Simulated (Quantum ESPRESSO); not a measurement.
# Calculated records

## NaCl (Fm-3m): modes at Γ and the response to a field

Symmetry: Fm-3m, No. 225, cubic system. Conventional cell: a = 5.466 Å, b = 5.466 Å, c = 5.466 Å, α = 90.00°, β = 90.00°, γ = 90.00°. Nearest to Na lie 6 Cl at 2.73 Å. Nearest to Cl lie 6 Na at 2.73 Å. Farther neighbours and most contacts between anions are not listed.

```xyz
2
Lattice="-2.7330 0.0000 2.7330 0.0000 2.7330 2.7330 -2.7330 2.7330 0.0000" Properties=species:S:1:pos:R:3 pbc="T T T"
Na    0.0000    0.0000    0.0000
Cl   -2.7330    2.7330    2.7330
```

| Property | Result |
| --- | --- |
| method | DFT LDA, scalar-relativistic, plane waves, PseudoDojo norm-conserving pseudopotentials |
| program | Quantum ESPRESSO 7.5 |
| settings of one run | cutoff 97 Ry, 8×8×8 k-mesh, fixed occupations, response threshold 1.00e-18, field response on, q point (0, 0, 0) |
| notes | The database entry behind the starting cell differs from later determinations by our own check (an axis about 0.4 % short against later determinations). These are harmonic frequencies at zero temperature: anharmonic shifts and linewidths and thermal expansion are left out. |
| space group after relaxation | Fm-3m |
| volume per atom | 20.4 Å³ |
| gap on the k-mesh | 5.07 eV |
| highest optical zone-centre mode (no LO-TO term) | 188.5 cm⁻¹ |
| highest mode moved by the LO-TO term | 269.7 cm⁻¹ |
| mean high-frequency dielectric constant | 2.68 |
| largest Born charge in size (third of the trace) | 1.07 e |
| mean static dielectric constant | 5.48 |
| imaginary optical modes at the zone centre (no q mesh in this session) | none |

At the LDA level the optical modes of NaCl (Fm-3m) at the zone centre (no LO-TO term) lie at 188 cm⁻¹. Along the directions run, the highest mode that the macroscopic field moves lies at 270 cm⁻¹.

Measured cost of this study's runs, whether or not they are used above (LDA, NaCl, 2 atoms), on shared hosts:

| program | run | k-mesh | cutoff | hardware | runs | wall time |
| --- | --- | --- | --- | --- | --- | --- |
| Quantum ESPRESSO's pw.x | SCF | 6×6×6 | 97 Ry | 4 MPI ranks of Arm Neoverse V2 | 1 | 3.3 s |
| Quantum ESPRESSO's pw.x | cell relaxation | 6×6×6 | 116 Ry | 4 MPI ranks of Arm Neoverse V2 | 1 | 33 s |
| Quantum ESPRESSO's pw.x | SCF | 8×8×8 | 97 Ry | 4 MPI ranks of Arm Neoverse V2 | 1 | 6.8 s |
| Quantum ESPRESSO's ph.x | phonons by linear response | 8×8×8 | 97 Ry | 4 MPI ranks of Arm Neoverse V2 | 1 | 1.8 min |
| Quantum ESPRESSO's dynmat.x | zone-centre modes, IR and Raman | 8×8×8 | 97 Ry | 1 thread of Arm Neoverse V2 | 2 | 0.46 s each |

Each time is that of one step. Some steps read the files of earlier runs, which need not all be listed here.

[Host names and launcher messages were left out of these logs when they were recorded.]

[Logs are printed without paths, hosts, clocks, repeated set-up lines and the standing remarks that a program may print on its own settings, such as how far it seeks lower states.]

[Hosts, paths, dates, database ids (printed as entryN), source tags and the programs' standing remarks are cut or masked in the printed files.]
